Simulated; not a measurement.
## Zr (P6_3/mmc): ballistic conductance

Aim: how many channels does Zr (P6_3/mmc) offer at the Fermi level, and how does that depend on direction?

Method: plane-wave DFT, PBE, PAW files; ballistic transport by layer matching (Landauer), zero bias.

## 1. The starting structure

It takes space group P6_3/mmc (No. 194, hexagonal). The conventional cell has a = 3.232 Å, b = 3.232 Å, c = 5.147 Å, α = 90.00°, β = 90.00°, γ = 120.00°. Zr has 12 Zr at 3.18 to 3.23 Å nearest.

## 2. The bulk crystal

A single point of the primitive cell comes first: the pressure and the density of states show where the cell and the Fermi level stand, and the states by energy give velocity sums over the whole Fermi surface.

Contents of input.yaml:

```yaml
crystal:
  lattice:
    - [3.232, 0.0, 0.0]
    - [-1.616, 2.798994105, 0.0]
    - [0.0, 0.0, 5.147]
  atoms:
    - { symbol: Zr, position: [0.3333333333, 0.6666666667, 0.25] }
    - { symbol: Zr, position: [0.6666666667, 0.3333333333, 0.75] }
hamiltonian:
  xc: pbe
scf:
  occupations: { method: methfessel_paxton, width: 0.05 }
kpoints:
  mp_grid: { grid: [15, 15, 8] }
output:
  states_by_energy: { minimum_broadening: 0.025 }
  dos: { projected: false, e_range: [-8, 6], de: 0.05 }
  forces: true
  stress: true
```

Started as:

```console
$ dft run input.yaml --threads 4 --pin off --max-ram 15360MiB --backend cpu --events-out ev --progress --plain --runs-dir out
```

Numbers of over 12 decimals in the logs are rounded to 6 here.

The program printed:

```text
Engine: dft, aarch64-unknown-linux-gnu
Pseudopotentials: kind: paw
Pseudopotential: Zr, paw, valence charge 12, recommended cutoff 420 eV (normal), Zr.paw
Functional definition: PBE
  parameter kappa = 0.804
  parameter beta = 0.066725
  exchange = pbe_x(kappa = kappa, mu = beta*pi^2/3)
  correlation = pbe_c(beta = beta)
Crystal: 2 atoms, lattice volume = 46.562 Å³
Basis set: ecut = 420 eV, 929 PW (Γ), exchange–correlation on 48×48×72 points (8 copies of the dense FFT grid, shifted against one another)
Bands: 16, of which v1, the nominal top of the filled ones, is band 12 counted from 1 (11 counted from 0)
Symmetry: 24 space group operations
Space group: P63/mmc (ITA 194), of the structure as read, at distance tolerance 3.6e-5 Å
k-points: 135 of 1800
Non-local potential: Zr, projectors of the file, l = 0: 3, l = 1: 2, l = 2: 2, l = 3: 2
PAW form: soft (Blöchl's): semilocal exchange-correlation on the pseudo side does not see the compensation charge
PAW one-centre angular grid: Zr, 590 points (default); XC on 64 Gauss nodes
Initial density: superposition of atomic densities (neutral atoms: chi_scale 0, normalization atom), corrected by the library's trained network
Initial wavefunctions: pseudopotential atomic-orbital guess
Functional: x = pbe(κ = 0.804, μ = 0.219515), c = pbe(β = 0.066725)
SCF iter   1: F=—  HF=-8367.671500 eV  |F-HF|=—  |Δ(HF+E_count)|=         —  Δρ=3.18e-3  dr2=2.03e-3  ethr=1.77e-3  ⟨swp⟩=4.8  Hψ=9197  notcnv=0
preconditioner: auto → Kerker (q_TF=auto, 2.443 Å⁻¹)  [metal: Δε(μ)=0.023 eV  Ē_g=3.142 eV  σ=0.050 eV  W_gap=0.36  n_scr=10 (ndim 8)  ℏωp=15.4 eV  f_vac=0.000  D(μ)=2.08/eV (n_scr^D=22)]
SCF iter   2: F=—  HF=-8367.670725 eV  |F-HF|=—  |Δ(HF+E_count)|=   7.75e-4  S|Δr|=    0.00e0  Δρ=1.90e-3  dr2=7.88e-4  ethr=8.44e-6  ⟨swp⟩=2.8  Hψ=4693  notcnv=0
SCF iter   3: F=—  HF=-8367.671033 eV  |F-HF|=—  |Δ(HF+E_count)|=   3.08e-4  S|Δr|=    0.00e0  Δρ=2.94e-4  dr2=2.86e-5  ethr=3.29e-6  ⟨swp⟩=2.9  Hψ=3688  notcnv=0
SCF iter   4: F=—  HF=-8367.671023 eV  |F-HF|=—  |Δ(HF+E_count)|=   1.04e-5  S|Δr|=    0.00e0  Δρ=9.98e-5  dr2=3.83e-6  ethr=1.19e-7  ⟨swp⟩=2.8  Hψ=3568  notcnv=0
SCF iter   5: F=-8367.671022 eV  HF=-8367.671022 eV  |F-HF|=9.28e-11  |Δ(HF+E_count)|=   2.88e-7  S|Δr|=    0.00e0  Δρ=1.41e-5  dr2=6.25e-8  ethr=4.17e-10  ⟨swp⟩=3.1  Hψ=8755  notcnv=0
SCF 1 converged in 5 iterations: F = -8367.671022 eV  dr2 = 6.25e-8
  greatest PAW one-centre occupation: 0.996 electrons in one spin orbital (limit 2), on the Zr atom at site 1 (counted from 0), in its partial waves of l = 0
NSCF: frozen V_eff on 8 k-points
SCF converged after 5 iterations
Stability not checked: this state was not tested for a lower state beside it, because cold or Methfessel-Paxton smearing, or corrected tetrahedra, fill the levels in a way that the test cannot read (fill_not_monotonic; see scf.lower_state_search)
Free energy (F): -8367.671022 eV
Harris-Foulkes:  -8367.671022 eV  (|F-HF|=9.28e-11)
Internal energy: -8367.671152 eV  (E = F + TS)
E sigma→0 (E₀):  -8367.671055 eV
Entropy (-TS):   0.000129 eV (0.065 meV/atom)
Fermi energy:    14.048647 eV
--- Per-component energies (eV) ---
  E_band       = -193.696066
  E_kinetic    = 665.247988
  E_local      = -1253.755215  (includes V_loc(G=0)·N_el)
  E_nonlocal   = 161.038240
  E_hartree    = 388.117501
  E_xc         = -322.929509
  E_vxc        = -381.333631  (∫ρ·V_xc dr)
  E_paw        = -5908.244307  (= ΣΔE_a)
  E_vpaw       = -161.122244  (= ΣTr[D̂ρ^β])
  E_aug_tail   = 0.000049  (compensation charges beyond the density's cutoff)
  E_ewald      = -2097.145899
  E_smearing   = 0.000129  (= −TS)
  E_closure    = 0.000000  (closes the sum)
  Σ components = -8367.671022   (vs F -8367.671022, Δ=0.00e0)
--- Forces (eV/Å), atoms counted from 1 ---
  atom   1  Zr    -0.00000000     0.00000000     0.00000000
  atom   2  Zr    -0.00000000    -0.00000000     0.00000000
  max |Σ_I F_I| component: 3.70e-17 eV/Å
--- Stress (GPa, compression-positive) ---
        0.284110      -0.000000       0.000000
        0.000000       0.284110       0.000000
        0.000000       0.000000       0.762615
  P = ⅓ Tr σ = 0.4436 GPa (4.436 kbar)
--- Band table (eV; the first three rows and the last of 135) ---
  k-point 0: bands = [... 8 lower, 8.3580, 10.9777, 14.8684, 14.8684, 15.0180, 15.1789, 15.5617, 15.5617]
  k-point 1: bands = [... 8 lower, 8.4890, 10.9691, 14.7981, 14.7981, 14.9157, 14.9351, 15.4622, 15.4622]
  k-point 2: bands = [... 8 lower, 8.8642, 10.8891, 14.4260, 14.6444, 14.6967, 14.6967, 15.2271, 15.2271]
  k-point 134: bands = [... 8 lower, 12.5672, 12.5672, 12.7317, 12.7317, 13.9754, 13.9754, 16.0443, 16.0443]
```

It took 83 s on 4 threads of Arm Neoverse V1, shared host; peak memory 0.93 GiB; 4.7 min of CPU time.

The column dr2 measures how far the density is from self-consistency, as an energy; F and HF (Harris–Foulkes) agree once it is small.

This step gave:

```
free energy  : -8367.6710 eV
Fermi energy : 14.05 eV
pressure     : 0.4436 GPa
```

The density of states has structure finer than the step of the table below, so its rows give means over 0.2 eV, whole bins alone (the curve runs from -8 to 0.85 eV). Peaks (eV: height): -2.10: 3.27, -0.65: 4.01, 0.15: 4.44.

Cut short of the highest computed levels, where the bands run out. Density of states against energy, zero at the Fermi level; means over each step:

```tsv
energy (eV)	density of states (states/eV a cell)
-5.8	1.0e-5
-5.6	0.0319
-5.4	0.0895
-5.2	0.131
-5.0	0.163
-4.8	0.198
-4.6	0.233
-4.4	0.270
-4.2	0.313
-4.0	0.361
-3.8	0.424
-3.6	0.502
-3.4	0.621
-3.2	0.844
-3.0	1.84
-2.8	2.05
-2.6	2.08
-2.4	2.55
-2.2	2.70
-2.0	2.81
-1.8	2.12
-1.6	1.84
-1.4	2.18
-1.2	2.54
-1.0	3.05
-0.8	3.79
-0.6	3.27
-0.4	1.13
-0.2	1.12
0.0	2.02
0.2	3.97
0.4	3.51
0.6	3.42
```

The pressure of 0.44 GPa shows that this functional would expand the cell, by an amount that the stiffness sets; the lattice is kept as given.

## 3. Current along the normal of (001)

The cell is set up so that its first two vectors span the (001) plane. A perfect crystal passes every channel, so the count of right-moving states at the Fermi level is the result. The mesh across the current, 30×30, is finer than the density's, because channels open and close sharply across the zone. Energies from -0.27 to 0.27 eV in steps of 0.036 eV cover the slope of the Fermi function at 300 K, so the program can form a conductance.

Contents of input.yaml:

```yaml
crystal:
  lattice:
    - [3.232, 0.0, 0.0]
    - [-1.616, 2.798994105, 0.0]
    - [0.0, 0.0, 5.147]
  atoms:
    - { symbol: Zr, position: [0.6666666667, 0.3333333333, 0.25] }
    - { symbol: Zr, position: [0.3333333333, 0.6666666667, 0.75] }
hamiltonian:
  xc: pbe
scf:
  occupations: { method: methfessel_paxton, width: 0.05 }
kpoints:
  mp_grid: { grid: [14, 14, 8] }
output:
  transmission:
    leads: [[0, 0]]
    kmesh: [30, 30]
    e_range: [-0.27, 0.27]
    de: 0.036
```

The program printed:

```text
[...]
Crystal: 2 atoms, lattice volume = 46.562 Å³
Basis set: ecut = 420 eV, 929 PW (Γ)
Bands: 16, of which v1, the nominal top of the filled ones, is band 12 counted from 1 (11 counted from 0)
Symmetry: 24 space group operations
[...]
k-points: 120 of 1568
[...]
SCF iter   1: F=—  HF=-8367.670022 eV  |F-HF|=—  |Δ(HF+E_count)|=         —  Δρ=3.33e-3  dr2=2.42e-3  ethr=1.77e-3  ⟨swp⟩=4.8  Hψ=8180  notcnv=0
[...]
SCF iter   5: F=-8367.669419 eV  HF=-8367.669419 eV  |F-HF|=1.54e-9  |Δ(HF+E_count)|=   2.05e-7  S|Δr|=    0.00e0  Δρ=1.38e-5  dr2=6.35e-8  ethr=4.17e-10  ⟨swp⟩=1.3  Hψ=5871  notcnv=0
SCF 1 converged in 5 iterations: F = -8367.669419 eV  dr2 = 6.35e-8
[...]
transmission: 90 of 819 steps passed
transmission: 171 of 819 steps passed
[...]
transmission: 819 of 819 steps passed
SCF converged after 5 iterations
[...]
Free energy (F): -8367.669419 eV
[...]
Internal energy: -8367.669159 eV  (E = F + TS)
E sigma→0 (E₀):  -8367.669354 eV
Entropy (-TS):   -0.000260 eV (-0.130 meV/atom)
Fermi energy:    14.036508 eV
[...]
--- Band table (eV; the first three rows and the last of 120) ---
  k-point 0: bands = [... 8 lower, 8.3580, 10.9778, 14.8680, 14.8680, 15.0166, 15.1780, 15.5614, 15.5614]
  k-point 1: bands = [... 8 lower, 8.4890, 10.9691, 14.7976, 14.7976, 14.9143, 14.9342, 15.4618, 15.4618]
  k-point 2: bands = [... 8 lower, 8.8642, 10.8892, 14.4250, 14.6432, 14.6962, 14.6962, 15.2266, 15.2266]
  k-point 119: bands = [... 8 lower, 12.3390, 12.3390, 12.9574, 12.9574, 13.9592, 13.9592, 16.0525, 16.0525]
--- Transmission ---
  basis      : 85 plane waves across, 9 finite elements along
  points     : 91, standing for a mesh of 30 x 30
  filling    : by the input's occupations and mesh, since the crystals that have channels conduct as metals do. If one of these is a semiconductor, that mesh has misplaced its level
  energies   : 16 from -0.270000 to 0.270000 eV about the Fermi level, 0.036000 eV apart; the leads are filled to 0.000000 eV, and channels, transmission and decay are at 0.018000 eV
  crystal 0  : Zr2, at the sites [0, 0], period 5.1470 Å: whole cells are its period
    offset         : up to 0.0000 Å between an atom of the period and one for which it stands
    filled         : 14.5 meV over the level at which it is neutral
    channels       : 8.200000e-1 a spin
    conductance    : 6.7648e14 S/m² at 300 K; may be off by some 0.0 % by where its bands' edges are placed, 8.2 % from the k-mesh, 4.0 % from the distance to neutral
    slowest decay  : 0.0262 /Å at (0.2667, 0.1667)
```

Elapsed: 73 s, on 4 threads; peak memory 0.37 GiB; 3.2 min of CPU time.

This step gave:

```
free energy                                : -8367.6694 eV
energy at zero smearing                    : -8367.6694 eV
Fermi energy                               : 14.04 eV
cell area                                  : 9.046 Å²
ballistic conductance of the lead          : 6.76e14 S/m²
estimated errors of the lead's conductance : 0, 8.2, 4 % (band edges, k-mesh, distance from neutral)
lead conductance per cell                  : 0.7898 G₀
```

Per spin. Open channels, zone mean, lead against energy, zero at the Fermi level:

```tsv
energy (eV)	open channels, zone mean, lead
-0.270	0.463
-0.234	0.447
-0.198	0.513
-0.162	0.547
-0.126	0.58
-0.090	0.58
-0.054	0.698
-0.018	0.727
0.018	0.82
0.054	0.907
0.090	0.953
0.126	1.15
0.162	1.29
0.198	1.3
0.234	1.29
0.270	1.14
```

Open channels over k1 and k2. At -0.0180 eV from the Fermi level (the log's summary may quote the solved energy on the other side of it).

Ten even steps from '_' (0.00) to '@' (3.00), each cell a mean:
```
______________==****____________________**************..____
________________--**____________________****************--__
__________________**==__________________******************++
**______________________________________==******************
**==______________________________________******************
****++____________________________________******************
**------**____________========__________--**------**********
::______::__________**########==**________::______::::::::::
____________________@@************%%::______________________
____________________@@**************%%==____________________
____________________::****************##____________________
______________________####**************@@__________________
________________________==%%************@@__________________
__________________________..%%**********@@__________________
************::::::**::__________********____________**::::::
********************::______________________________::::****
********************______________________________________++
********************::______________________________________
::********************__________________====________________
____++****************____________________**..______________
______--**************____________________****--____________
________..************__________________==******====________
```
Columns: k1 (b1) from -0.5 to 0.467; rows upwards: k2 (b2) from -0.5 to 0.467.

K parallel (0, 0); listed up to 1.5 Å⁻¹. Table of Im kz of the slowest decaying states by energy, zero at the Fermi level:

```tsv
energy (eV)	decay 1 (Å⁻¹)	decay 2 (Å⁻¹)	decay 3 (Å⁻¹)
-0.270	0.171	0.543	1.32
-0.234	0.159	0.533	1.32
-0.198	0.145	0.523	1.32
-0.162	0.130	0.513	1.31
-0.126	0.112	0.503	1.31
-0.090	0.0900	0.492	1.31
-0.054	0.0594	0.481	1.30
-0.018	0.470	1.30	-
0.018	0.458	1.30	-
0.054	0.446	1.29	-
0.090	0.433	1.29	-
0.126	0.420	1.29	-
0.162	0.406	1.28	-
0.198	0.392	1.28	-
0.234	0.377	1.28	-
0.270	0.361	1.27	-
```

The program's largest error estimate for it is 8.2 %, from the k-mesh.

By hand: G/A = G0 N/A = 7.748×10⁻⁵ S × 0.7898 / 9.046×10⁻²⁰ m² = 0.676×10¹⁵ S/m², with N the thermal mean of the channels per spin.

## 4. Current along the normal of (100)

The cell is set up so that its first two vectors span the (100) plane. A perfect crystal passes every channel, so the count of right-moving states at the Fermi level is the result.

System of this step: Zr. It takes space group P6_3/mmc (No. 194, hexagonal). Conventional cell: a = 3.232 Å, b = 3.232 Å, c = 5.147 Å, α = 90.00°, β = 90.00°, γ = 120.00°. Nearest to Zr lie 12 Zr at 3.18 to 3.23 Å. built on the (1 0 0) plane.

Contents of input.yaml:

```yaml
crystal:
  lattice:
    - [3.232, 0.0, 0.0]
    - [0.0, 5.147, 0.0]
    - [0.0, 0.0, 5.5979882101]
  atoms:
    - { symbol: Zr, position: [0.5, 0.75, 0.1666666667] }
    - { symbol: Zr, position: [0.0, 0.25, 0.3333333333] }
    - { symbol: Zr, position: [0.0, 0.75, 0.6666666667] }
    - { symbol: Zr, position: [0.5, 0.25, 0.8333333333] }
hamiltonian:
  xc: pbe
scf:
  occupations: { method: methfessel_paxton, width: 0.05 }
kpoints:
  mp_grid: { grid: [12, 8, 7] }
output:
  transmission:
    leads: [[0, 0]]
    kmesh: [26, 16]
    e_range: [-0.27, 0.27]
    de: 0.036
```

The program printed:

```text
[...]
Crystal: 4 atoms, lattice volume = 93.123 Å³
Basis set: ecut = 420 eV, 1837 PW (Γ)
Bands: 29, of which v1, the nominal top of the filled ones, is band 24 counted from 1 (23 counted from 0)
Symmetry: 16 space group operations
[...]
k-points: 140 of 672
[...]
SCF iter   1: F=—  HF=-16735.340837 eV  |F-HF|=—  |Δ(HF+E_count)|=         —  Δρ=3.33e-3  dr2=4.51e-3  ethr=1.77e-3  ⟨swp⟩=4.1  Hψ=14716  notcnv=0
[...]
SCF iter   6: F=-16735.340651 eV  HF=-16735.340651 eV  |F-HF|=6.26e-10  |Δ(HF+E_count)|=   3.65e-8  S|Δr|=    0.00e0  Δρ=1.61e-6  dr2=1.62e-9  ethr=2.08e-10  ⟨swp⟩=3.5  Hψ=8997  notcnv=0
the search or the solves at the SCF's close seem to have found levels that the self-consistency loop had missed (the run counts 1). By its estimate they hold under 1e-12 electrons; where the run keeps them, the occupations were computed again with them
SCF 1 converged in 6 iterations: F = -16735.340651 eV  dr2 = 1.62e-9
[...]
transmission: 143 of 1386 steps passed
transmission: 286 of 1386 steps passed
[...]
transmission: 1386 of 1386 steps passed
SCF converged after 6 iterations
[...]
Free energy (F): -16735.340651 eV
[...]
Internal energy: -16735.341026 eV  (E = F + TS)
E sigma→0 (E₀):  -16735.340745 eV
Entropy (-TS):   0.000376 eV (0.094 meV/atom)
Fermi energy:    14.012954 eV
Step filling:    the computed levels leave a gap of 0.0000 eV = 0.0 smearing widths at the electron count; against every level under it full and every level over it empty, smearing changes F+E_penalty+E_count by -0.234 meV and its σ→0 estimate by -0.328 meV
[...]
--- Band table (eV; the first three rows and the last of 140) ---
  k-point 0: bands = [... 20 lower, 11.8645, 13.7920, 14.5388, 14.7885, 14.8681, 14.8681, 15.0168, 15.1787, ... 1 higher]
  k-point 1: bands = [... 20 lower, 11.9722, 13.6885, 14.5036, 14.5950, 14.8327, 14.8850, 15.0006, 15.2983, ... 1 higher]
  k-point 2: bands = [... 20 lower, 12.2890, 13.5285, 14.0042, 14.2058, 14.7597, 14.9623, 15.0133, 15.1041, ... 1 higher]
  k-point 139: bands = [... 20 lower, 12.9707, 12.9707, 12.9707, 12.9707, 15.4788, 15.4788, 15.4788, 15.4788, ... 1 higher]
--- Transmission ---
  basis      : 147 plane waves across, 11 finite elements along
  points     : 126, standing for a mesh of 26 x 16
[...]
crystal 0  : Zr4, at the sites [0, 0], period 5.5980 Å: whole cells are its period
[...]
filled         : 9.2 meV under the level at which it is neutral
    channels       : 1.100962e0 a spin
[...]
slowest decay  : 0.0083 /Å at (0.2308, 0.2500)
```

The job ended after 11 min (4 threads; peak memory 0.56 GiB; 27 min of CPU time).

This step gave:

- free energy: -16735.3407 eV
- energy at zero smearing: -16735.3407 eV
- Fermi energy: 14.01 eV
- cell area: 16.64 Å²
- ballistic conductance of the lead: 4.96e14 S/m²
- estimated errors of the lead's conductance: 0, 6.9, 1.9 % (band edges, k-mesh, distance from neutral)
- lead conductance per cell: 1.065 G₀

Per spin. Table of open channels, zone mean, lead by energy, zero at the Fermi level:

```tsv
energy (eV)	open channels, zone mean, lead
-0.270	0.849
-0.234	0.873
-0.198	0.918
-0.162	0.870
-0.126	0.909
-0.090	0.938
-0.054	1.01
-0.018	0.990
0.018	1.10
0.054	1.17
0.090	1.36
0.126	1.46
0.162	1.82
0.198	1.97
0.234	2.10
0.270	2.27
```

Open channels over k1 and k2. At -0.0180 eV from the Fermi level (the log's summary may quote the solved energy on the other side of it).

Ten even steps from '_' (0.00) to '@' (4.00):
```
++++::::++++::::::____::::++::::____::::::++++::::++
++::::::##++::::::++::::++++++::::++::::::++##::::::
__::::##++++++::::++::::++++++::::++::::++++++##::::
__________________::::++++++++++::::________________
__________________::++++++++++++++::________________
__________________++++++++++++++++++________________
__________________++++++++++++++++++________________
__________________++++++++++++++++++________________
__________________++++++++++++++++++________________
__________________++++++++++++++++++________________
__________________::++++++++++++++::________________
__________________::::++++++++++::::________________
__::::##++++++::::++::::++++++::::++::::++++++##::::
++::::::##++::::::++::::++++++::::++::::::++##::::::
++++::::++++::::::____::::++::::____::::::++++::::++
@@@@@@++++++++++________++++++________++++++++++@@@@
```
Columns: k1 (b1) from -0.5 to 0.462; rows upwards: k2 (b2) from -0.5 to 0.438.

K parallel (0, 0); listed up to 1.5 Å⁻¹. Table of Im kz of the slowest decaying states by energy, zero at the Fermi level:

```tsv
energy (eV)	decay 1 (Å⁻¹)	decay 2 (Å⁻¹)	decay 3 (Å⁻¹)	decay 4 (Å⁻¹)
-0.270	0.244	0.459	0.583	0.592
-0.234	0.243	0.452	0.570	0.587
-0.198	0.0681	0.243	0.445	0.557
-0.162	0.107	0.241	0.437	0.544
-0.126	0.132	0.240	0.430	0.530
-0.090	0.152	0.238	0.422	0.516
-0.054	0.169	0.236	0.414	0.501
-0.018	0.183	0.233	0.406	0.486
0.018	0.195	0.230	0.398	0.470
0.054	0.206	0.227	0.389	0.454
0.090	0.215	0.223	0.380	0.437
0.126	0.219	0.224	0.372	0.419
0.162	0.214	0.232	0.362	0.400
0.198	0.210	0.239	0.353	0.381
0.234	0.204	0.246	0.343	0.360
0.270	0.198	0.252	0.333	0.337
```

The ballistic conductance of the lead is 5.0e14 S/m², 27 % under the 6.8e14 S/m² of the last finished run.

[end of part 1 of 2]

[Logs are printed without paths, hosts, clocks, repeated set-up lines and the standing remarks that a program may print on its own settings, such as how far it seeks lower states.]

[Hosts, paths, dates, database ids (printed as entryN), source tags and the programs' standing remarks are cut or masked in the printed files.]
